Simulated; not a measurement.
System: GaN, space group P6_3mc.

```
Ga N
1.0
     3.15181    0.00000    0.00000
    -1.57590    2.72955    0.00000
     0.00000    0.00000    5.13841
Ga N
2 2
Cartesian
  0.0000 1.8197 -0.0036
  1.5759 0.9098 2.5656
  0.0000 1.8197 1.9305
  1.5759 0.9098 4.4997
```

Computed with an electronic-structure code: DFT LDA, scalar-relativistic, plane waves, PAW. Run with cutoff 420 eV, 9×9×4 k-mesh, fixed occupations, third order supercell 3×3×2, pair cutoff 3.848 Å, distances inside cutoff 3, atoms in the supercell 72, q-mesh of the transport sums 19×19×9, isotopes natural, dipole term asked on, 3×3×2 supercell. The conductivities include the coherence part between close branches; the shares for grains, isotopes, branches and paths are of the relaxation-time populations alone. Cubic couplings among atoms farther apart than the pair cutoff are dropped, and neither the cutoff nor the q-mesh was shown to be converged here.

The database entry behind the starting cell differs from later determinations by our own check (about 0.3 % short, ideal inner coordinate), so it need not match the best structure at ambient conditions.

Question: What does the calculation give for the U (Cartesian) at 300 K?

The lightest atom, N, moves most. Symmetry leaves 2 kinds of site among the 4 atoms, and equivalent atoms share their principal values. Mean U (Cartesian) at 300 K: Ga1 0.0034, N3 0.0039 Å².

U (Cartesian) at 300 K (Å²), principal values of the symmetric part by kind of site:

```
atom  atoms with these values     low  middle    high    mean
 Ga1                        2  0.0034  0.0034  0.0034  0.0034
  N3                        2  0.0038  0.0039  0.0039  0.0039
```

In full for N3:

```
0.0039 0.0000 0.0000
0.0000 0.0039 0.0000
0.0000 0.0000 0.0038
```

Measured cost of this study's runs, whether or not they are used above (LDA, GaN, cutoff 420 eV), all on 1 × NVIDIA GB200 with 18 threads of Arm Neoverse V2, shared host:

| run | atoms | k-mesh | supercell | third-order supercell | dense mesh | runs | wall time |
| --- | --- | --- | --- | --- | --- | --- | --- |
| SCF | 4 | 6×6×4 | – | – | – | 1 | 2.1 s |
| cell relaxation | 4 | 12×12×6 | – | – | – | 2 | 2 to 4.9 s each |
| finite-displacement phonons and thermal conductivity | 4 in the unit cell | 9×9×4 | 3×3×2 | 3×3×2 | 19×19×9 | 1 | 9.4 min |

[Logs are printed without paths, hosts, clocks, repeated set-up lines and the standing remarks that a program may print on its own settings, such as how far it seeks lower states.]

[Hosts, paths, dates, database ids (printed as entryN), source tags and the programs' standing remarks are cut or masked in the printed files.]

[A step with changed settings may run another functional than the one named; its input shows which.]
